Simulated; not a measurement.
# TaP (I4_1md): electron–phonon coupling and resistivity

Question: is the lattice of TaP (I4_1md) stable, and if so, what are its coupling constant and resistivity?

Main program and level: unnamed code; DFT PBEsol, scalar-relativistic, plane waves, PAW; PAW set soft_1.

## 1. Set-up

It takes space group I4_1md (No. 109, tetragonal). Conventional cell: a = 3.325 Å, b = 3.325 Å, c = 11.401 Å, α = 90.00°, β = 90.00°, γ = 90.00°. Nearest to Ta lie 6 P at 2.53 to 2.54 Å. Nearest to P lie 6 Ta at 2.53 to 2.54 Å. Farther neighbours are not listed.

## 2. Relaxation

The structure is brought to rest under this functional.

Contents of input.yaml:

```yaml
crystal:
  lattice:
    - [-1.6624996, 1.6624996, 5.70069652]
    - [1.6624996, -1.6624996, 5.70069652]
    - [1.6624996, 1.6624996, -5.70069652]
  atoms:
    - { symbol: Ta, position: [0.74958442, 0.24958442, 0.5] }
    - { symbol: Ta, position: [0.99958442, 0.99958442, 0.0] }
    - { symbol: P, position: [0.16641757, 0.66641757, 0.5] }
    - { symbol: P, position: [0.41641757, 0.41641757, 0.0] }
kpoints:
  mp_grid: { grid: [12, 12, 12] }
hamiltonian:
  xc: pbesol
  pseudopotentials: { kind: paw, paw: { folder: soft_1 }, xc_functional: pbe }
scf:
  occupations: { method: gaussian, width: 0.1 }
output:
  forces: true
  stress: true
  eigenvalues: true
relax:
  adjacent_minimum: "off"
  f_tol: 0.005
  max_steps: 80
  cell: { stress_tol: 0.05 }
```

Launch:

```sh
$ dft run input.yaml --threads 4 --pin off --max-ram 12288MiB --backend cpu --events-out ev --progress --plain --runs-dir out
```

Numbers of over 12 decimals in the logs are rounded to 6 here.

Output:

```text
basis.fft_grid_basis auto: the FFT boxes are laid along the combinations [[1, 0, 1], [0, 1, 1], [0, 0, 1]] of the cell's own vectors, 3.325, 3.325 and 6.167 Å long. The dense box has 24×24×45 points. Along the cell's own vectors, as sized, it would have 45×45×45, 3.52 times as many. Of the 8 symmetry operations that the crystal satisfies within crystal.symmetry.tolerance (time reversal apart; of a slab, those that ke [...]
Engine: dft, aarch64-unknown-linux-gnu
Pseudopotentials: kind: paw
Pseudopotential: Ta, paw, valence charge 13, recommended cutoff 420 eV (normal), soft_1/Ta.paw
Pseudopotential: P, paw, valence charge 5, recommended cutoff 420 eV (normal), soft_1/P.paw
Functional definition: PBEsol
  exchange = pbesol_x
  correlation = pbesol_c
Crystal: 4 atoms, lattice volume = 63.025 Å³
Basis set: ecut = 420 eV, 1215 PW (Γ), FFT grids on a1+a3, a2+a3, a3, exchange–correlation on 48×48×90 points (8 copies of the dense FFT grid, shifted against one another)
Bands: 22, of which v1, the nominal top of the filled ones, is band 18 counted from 1 (17 counted from 0)
Symmetry: 8 space group operations
Space group: I41md (ITA 109), of the structure as read, at distance tolerance 4.0e-5 Å
k-points: 163 of 1728 (time reversal used)
Non-local potential: Ta, projectors of the file, l = 0: 3, l = 1: 2, l = 2: 2, l = 3: 1
Non-local potential: P, projectors of the file, l = 0: 2, l = 1: 2, l = 2: 1
PAW form: soft (Blöchl's): semilocal exchange-correlation on the pseudo side does not see the compensation charge
PAW frozen core: Ta, regenerated for the run's functional, and the local potential with it (the file was generated under x = pbe(κ = 0.804, μ = 0.219515), c = pbe(β = 0.066725))
PAW frozen core: P, regenerated for the run's functional, and the local potential with it (the file was generated under x = pbe(κ = 0.804, μ = 0.219515), c = pbe(β = 0.066725))
PAW one-centre angular grid: Ta, 590 points (default); XC on 64 Gauss nodes
PAW one-centre angular grid: P, 110 points (default); XC on 64 Gauss nodes
Initial density: superposition of atomic densities (chi_scale 0.1, normalization cell, long waves kept (reshape's long-wave potential 0.00 eV rms))
Initial wavefunctions: pseudopotential atomic-orbital guess
Functional: x = pbesol(κ = 0.804, μ = 0.123457), c = pbesol(β = 0.046)
SCF iter   1: F=—  HF=-21099.176262 eV  |F-HF|=—  |Δ(HF+E_count)|=         —  Δρ=3.34e-2  dr2=5.14e-1  ethr=3.10e-3  ⟨swp⟩=5.6  Hψ=18203  notcnv=0
preconditioner: auto → Kerker (q_TF=auto, 2.485 Å⁻¹)  [metal: Δε(μ)=0.004 eV  Ē_g=7.293 eV  σ=0.100 eV  W_gap=0.02  n_scr=12 (ndim 8)  ℏωp=20.9 eV  f_vac=0.000  D(μ)=0.37/eV (n_scr^D=0)]
SCF iter   2: F=—  HF=-21099.065930 eV  |F-HF|=—  |Δ(HF+E_count)|=   1.10e-1  Δρ=2.01e-2  dr2=1.75e-1  ethr=1.43e-3  ⟨swp⟩=2.0  Hψ=5497  notcnv=0
SCF iter   3: F=—  HF=-21099.016284 eV  |F-HF|=—  |Δ(HF+E_count)|=   4.96e-2  Δρ=2.60e-3  dr2=4.22e-3  ethr=4.86e-4  ⟨swp⟩=2.6  Hψ=6051  notcnv=0
SCF iter   4: F=—  HF=-21099.015477 eV  |F-HF|=—  |Δ(HF+E_count)|=   8.07e-4  Δρ=6.87e-4  dr2=3.24e-4  ethr=1.17e-5  ⟨swp⟩=2.3  Hψ=5133  notcnv=0
SCF iter   5: F=—  HF=-21099.015444 eV  |F-HF|=—  |Δ(HF+E_count)|=   3.31e-5  Δρ=8.54e-5  dr2=4.55e-6  ethr=9.00e-7  ⟨swp⟩=2.5  Hψ=5188  notcnv=0
SCF iter   6: F=—  HF=-21099.015435 eV  |F-HF|=—  |Δ(HF+E_count)|=   8.51e-6  Δρ=1.15e-5  dr2=7.97e-8  ethr=2.78e-10  ⟨swp⟩=4.4  Hψ=18516  notcnv=0
SCF iter   7: F=-21099.015435 eV  HF=-21099.015435 eV  |F-HF|=1.64e-9  |Δ(HF+E_count)|=   8.96e-9  Δρ=2.16e-6  dr2=3.64e-9  ethr=2.21e-10  ⟨swp⟩=2.9  Hψ=12401  notcnv=0
SCF 1 converged in 7 iterations: F = -21099.015435 eV  dr2 = 3.64e-9
  greatest PAW one-centre occupation: 0.999 electrons in one spin orbital (limit 2), on the Ta atom at site 1 (counted from 0), in its partial waves of l = 0
relax step   1: F+E_penalty+E_count = -21099.01543529 eV  Δ(F+E_penalty+E_count) = +0.000e0 eV  max|allowed force component| = 1.190e-2 eV/Å  Δτ_max = 0.0000 Å  P = -4.077 GPa  Ω = 63.025 Å³  (7 SCF iters, dr2 threshold 1.00e-7 eV, accepted)
Crystal: 4 atoms, lattice volume = 60.874 Å³
Basis set: ecut = 420 eV, 1207 PW (Γ), FFT grids on a1+a3, a2+a3, a3, exchange–correlation on 48×48×90 points (8 copies of the dense FFT grid, shifted against one another)
Initial density: handed on by an earlier stage of this run
Initial wavefunctions: those handed on with the density
iter 1 solved again at ethr=1.01e-5 eV; its pass at ethr=3.10e-3 eV (dr2=3.63e-3 eV) is discarded
SCF iter   1: F=—  HF=-21099.022864 eV  |F-HF|=—  |Δ(HF+E_count)|=         —  Δρ=2.13e-3  dr2=3.71e-3  ethr=1.01e-5  ⟨swp⟩=1.2  Hψ=22577  notcnv=0
preconditioner: auto → Kerker (q_TF=auto, 2.500 Å⁻¹)  [metal: Δε(μ)=0.011 eV  Ē_g=7.339 eV  σ=0.100 eV  W_gap=0.06  n_scr=12 (ndim 8)  ℏωp=21.3 eV  f_vac=0.000  D(μ)=0.54/eV (n_scr^D=2)]
SCF iter   2: F=—  HF=-21099.021945 eV  |F-HF|=—  |Δ(HF+E_count)|=   9.19e-4  Δρ=1.23e-3  dr2=1.23e-3  ethr=1.01e-5  ⟨swp⟩=1.6  Hψ=4067  notcnv=0
SCF iter   3: F=—  HF=-21099.021504 eV  |F-HF|=—  |Δ(HF+E_count)|=   4.40e-4  Δρ=2.30e-4  dr2=4.56e-5  ethr=3.41e-6  ⟨swp⟩=2.0  Hψ=5122  notcnv=0
SCF iter   4: F=—  HF=-21099.021484 eV  |F-HF|=—  |Δ(HF+E_count)|=   2.01e-5  Δρ=5.83e-5  dr2=2.02e-6  ethr=1.27e-7  ⟨swp⟩=2.0  Hψ=5126  notcnv=0
SCF iter   5: F=-21099.021484 eV  HF=-21099.021484 eV  |F-HF|=7.51e-9  |Δ(HF+E_count)|=   1.66e-7  Δρ=8.13e-6  dr2=3.91e-8  ethr=1.11e-9  ⟨swp⟩=5.6  Hψ=15628  notcnv=0
SCF 2 converged in 5 iterations: F = -21099.021484 eV  dr2 = 3.91e-8
  greatest PAW one-centre occupation: 0.999 electrons in one spin orbital (limit 2), on the Ta atom at site 0 (counted from 0), in its partial waves of l = 0
relax step   2: F+E_penalty+E_count = -21099.02148407 eV  Δ(F+E_penalty+E_count) = -6.049e-3 eV  max|allowed force component| = 2.413e-2 eV/Å  Δτ_max = 0.0061 Å  P = +3.190 GPa  Ω = 60.874 Å³  energy of the carried Pulay correction = +3.541e-4 eV  (5 SCF iters, dr2 threshold 4.00e-7 eV, accepted)
Crystal: 4 atoms, lattice volume = 61.814 Å³
iter 1 solved again at ethr=3.11e-6 eV; its pass at ethr=3.10e-3 eV (dr2=1.12e-3 eV) is discarded
SCF iter   1: F=—  HF=-21099.032384 eV  |F-HF|=—  |Δ(HF+E_count)|=         —  Δρ=1.21e-3  dr2=1.21e-3  ethr=3.11e-6  ⟨swp⟩=2.0  Hψ=21596  notcnv=0
preconditioner: auto → Kerker (q_TF=auto, 2.493 Å⁻¹)  [metal: Δε(μ)=0.021 eV  Ē_g=7.278 eV  σ=0.100 eV  W_gap=0.12  n_scr=12 (ndim 8)  ℏωp=21.1 eV  f_vac=0.000  D(μ)=0.43/eV (n_scr^D=2)]
SCF iter   2: F=—  HF=-21099.032097 eV  |F-HF|=—  |Δ(HF+E_count)|=   2.87e-4  Δρ=6.96e-4  dr2=3.95e-4  ethr=3.11e-6  ⟨swp⟩=1.9  Hψ=4541  notcnv=0
SCF iter   3: F=—  HF=-21099.031950 eV  |F-HF|=—  |Δ(HF+E_count)|=   1.47e-4  Δρ=1.18e-4  dr2=1.22e-5  ethr=1.10e-6  ⟨swp⟩=2.0  Hψ=5069  notcnv=0
SCF iter   4: F=—  HF=-21099.031947 eV  |F-HF|=—  |Δ(HF+E_count)|=   3.00e-6  Δρ=3.18e-5  dr2=5.92e-7  ethr=3.38e-8  ⟨swp⟩=2.0  Hψ=5188  notcnv=0
SCF iter   5: F=-21099.031947 eV  HF=-21099.031947 eV  |F-HF|=2.79e-9  |Δ(HF+E_count)|=   5.90e-8  Δρ=4.30e-6  dr2=1.25e-8  ethr=1.11e-9  ⟨swp⟩=5.1  Hψ=14854  notcnv=0
SCF 3 converged in 5 iterations: F = -21099.031947 eV  dr2 = 1.25e-8
relax step   3: F+E_penalty+E_count = -21099.03194718 eV  Δ(F+E_penalty+E_count) = -1.046e-2 eV  max|allowed force component| = 4.817e-4 eV/Å  Δτ_max = 0.0040 Å  P = -0.068 GPa  Ω = 61.814 Å³  energy of the carried Pulay correction = +1.978e-4 eV  (5 SCF iters, dr2 threshold 4.00e-7 eV, accepted)
[...]
relax step   4: F+E_penalty+E_count = -21099.03196402 eV  Δ(F+E_penalty+E_count) = -1.684e-5 eV  max|allowed force component| = 8.313e-4 eV/Å  Δτ_max = 0.0002 Å  P = -0.003 GPa  Ω = 61.793 Å³  energy of the carried Pulay correction = +2.013e-4 eV  (3 SCF iters, dr2 threshold 5.04e-8 eV, accepted)
Initial wavefunctions: pseudopotential atomic-orbital guess (no wavefunctions were taken with the density)
iter 1 solved again at ethr=3.07e-8 eV; its pass at ethr=3.10e-3 eV (dr2=1.10e-5 eV) is discarded
SCF iter   1: F=—  HF=-21099.031775 eV  |F-HF|=—  |Δ(HF+E_count)|=         —  Δρ=2.73e-5  dr2=7.43e-8  ethr=3.07e-8  ⟨swp⟩=3.5  Hψ=29649  notcnv=0
preconditioner: auto → Kerker (q_TF=auto, 2.493 Å⁻¹)  [metal: Δε(μ)=0.022 eV  Ē_g=7.274 eV  σ=0.100 eV  W_gap=0.13  n_scr=12 (ndim 8)  ℏωp=21.1 eV  f_vac=0.000  D(μ)=0.44/eV (n_scr^D=2)]
SCF iter   2: F=—  HF=-21099.031767 eV  |F-HF|=—  |Δ(HF+E_count)|=   7.49e-6  Δρ=1.45e-5  dr2=2.27e-8  ethr=2.06e-10  ⟨swp⟩=2.2  Hψ=4688  notcnv=0
SCF iter   3: F=—  HF=-21099.031767 eV  |F-HF|=—  |Δ(HF+E_count)|=   4.11e-9  Δρ=7.71e-7  dr2=4.38e-10  ethr=6.31e-11  ⟨swp⟩=2.7  Hψ=6510  notcnv=0
SCF iter   4: F=-21099.031767 eV  HF=-21099.031767 eV  |F-HF|=1.46e-11  |Δ(HF+E_count)|=  1.13e-10  Δρ=1.84e-7  dr2=2.19e-11  ethr=1.00e-12  ⟨swp⟩=6.1  Hψ=15972  notcnv=0
SCF 5 converged in 4 iterations: F = -21099.031767 eV  dr2 = 2.19e-11
relax step   5: F+E_penalty+E_count = -21099.03176730 eV  Δ(F+E_penalty+E_count) = +1.967e-4 eV  max|allowed force component| = 7.957e-4 eV/Å  Δτ_max = 0.0000 Å  P = -0.003 GPa  Ω = 61.793 Å³  stress off target by 1.34e-2 GPa  SCF on the basis re-selected at this cell (its energy is not comparable with the rows above)  (4 SCF iters)
basis re-selected at this cell: Δ(F+E_penalty+E_count) = +1.967e-4 eV, ΔP = -0.000 GPa vs the last step (what re-selecting the basis moved, of the pressure what is left beyond the Pulay correction that the steps carried, after the strain that the cell walked since its last selection, with what the two solves' SCF thresholds leave and, on support functions, any second-order correction that the steps lacked; it is no m [...]
SCF converged after 4 iterations
Free energy (F): -21099.031767 eV
Harris-Foulkes:  -21099.031767 eV  (|F-HF|=1.46e-11)
Internal energy: -21099.029543 eV  (E = F + TS)
E sigma→0 (E₀):  -21099.030655 eV
Entropy (-TS):   -0.002224 eV (-0.556 meV/atom)
Fermi energy:    16.138476 eV
--- Per-component energies (eV) ---
  E_band       = -204.076555
  E_kinetic    = 932.716014
  E_local      = -1381.684944  (includes V_loc(G=0)·N_el)
  E_nonlocal   = 47.116014
  E_hartree    = 509.699504
  E_xc         = -787.111170
  E_vxc        = -595.873130  (∫ρ·V_xc dr)
  E_paw        = -17449.457487  (= ΣΔE_a)
  E_vpaw       = -225.749769  (= ΣTr[D̂ρ^β])
  E_aug_tail   = 0.000196  (compensation charges beyond the density's cutoff)
  E_ewald      = -2970.827288
  E_core_change = 0.519618  (= ΣΔE_core)
  E_smearing   = -0.002224  (= −TS)
  E_closure    = 0.000000  (closes the sum)
  Σ components = -21099.031767   (vs F -21099.031767, Δ=0.00e0)
--- Forces (eV/Å), atoms counted from 1 ---
  atom   1  Ta     0.00000000    -0.00000000     0.00079570
  atom   2  Ta    -0.00000000     0.00000000     0.00079570
  atom   3  P      0.00000000    -0.00000000    -0.00079563
  atom   4  P     -0.00000000     0.00000000    -0.00079563
  max |Σ_I F_I| component: 1.32e-7 eV/Å
--- Stress (GPa, compression-positive) ---
        0.002265       0.000000      -0.000000
        0.000000       0.002265      -0.000000
       -0.000000      -0.000000      -0.013411
  P = ⅓ Tr σ = -0.0030 GPa (-0.030 kbar)
--- Band table (eV; the first three rows and the last of 163) ---
  k-point 0: bands = [... 14 lower, 13.6072, 14.1531, 14.5346, 14.5346, 17.1991, 18.1964, 18.8087, 19.4311]
  k-point 1: bands = [... 14 lower, 13.4445, 13.9983, 14.6114, 14.8101, 16.8391, 17.6106, 18.9759, 19.0516]
  k-point 2: bands = [... 14 lower, 12.9683, 14.2417, 15.0960, 15.2336, 16.5221, 16.5976, 18.5439, 19.6038]
  k-point 162: bands = [... 14 lower, 13.1238, 13.1238, 15.2862, 15.2862, 17.6573, 17.6573, 19.0470, 19.0470]
--- Relaxed structure (4 steps of the walk, 4 accepted, 1 SCFs on fresh bases) ---
  F+E_penalty+E_count = -21099.03176730 eV   max|allowed force component| = 7.957e-4 eV/Å   (the final SCF, on the basis selected at the relaxed cell)
  cell:  # Å, volume = 61.7926 Å³
    - [-1.654702, 1.654702, 5.642053]
    - [1.654702, -1.654702, 5.642053]
    - [1.654702, 1.654702, -5.642053]
  atoms:
    - { symbol: Ta, position: [0.749381, 0.249381, 0.5] }
    - { symbol: Ta, position: [0.999381, 0.999381, 0] }
    - { symbol: P, position: [0.166621, 0.666621, 0.500000] }
    - { symbol: P, position: [0.416621, 0.416621, 0] }
```

It took 29 s on 4 threads of Arm Neoverse V1, shared host; peak memory 0.56 GiB; 1.9 min of CPU time.

Relaxation path:

```
step  energy less that of the first step (eV)  largest force component (eV/Å)  pressure (GPa)  volume (Å³)
   1                                   0.0000                          0.0119           -4.08        63.02
   2                                  -0.0060                          0.0241            3.19        60.87
   3                                  -0.0165                          0.0005           -0.07        61.81
   4                                  -0.0165                          0.0008            0.00        61.79
  5*                                  -0.0163                          0.0008            0.00        61.79
```

Relaxation steps marked * repeat the geometry before them on a plane-wave basis chosen anew for their cell, so energy and pressure can jump there.

Forces are held to the 8 operations that the run works with; a distortion that breaks them can't arise in this run.

```csv
"conventional cell, symmetrised",before,after,change
a (Å),3.325,3.309,-0.5 %
b (Å),3.325,3.309,-0.5 %
c (Å),11.401,11.284,-1.0 %
volume (Å³/atom),15.76,15.45,-2.0 %
```

Final coordinates:

```cif
data_structure
_symmetry_space_group_name_H-M 'P 1'
_symmetry_Int_Tables_number 1
_cell_length_a 6.1081
_cell_length_b 6.1081
_cell_length_c 6.1081
_cell_angle_alpha 148.564
_cell_angle_beta 148.564
_cell_angle_gamma 45.053
_cell_volume 61.79
loop_
_atom_site_label
_atom_site_type_symbol
_atom_site_fract_x
_atom_site_fract_y
_atom_site_fract_z
_atom_site_occupancy
Ta1 Ta 0.74938 0.24938 0.50000 1
Ta2 Ta 0.99938 0.99938 0.00000 1
P3 P 0.16662 0.66662 0.50000 1
P4 P 0.41662 0.41662 0.00000 1
```

This step gave:

```yaml
pressure: -0.002960 GPa
volume_per_atom: 15.45 Å³/atom
metallic_on_mesh: yes
gap_on_the_k_mesh: 0 eV
```

The largest force is now 8.0e-4 eV/Å and the largest stress component 0.013 GPa.

(Continued in part 2 of 4.)

[Logs are printed without paths, hosts, clocks, repeated set-up lines and the standing remarks that a program may print on its own settings, such as how far it seeks lower states.]

[Hosts, paths, dates, database ids (printed as entryN), source tags and the programs' standing remarks are cut or masked in the printed files.]
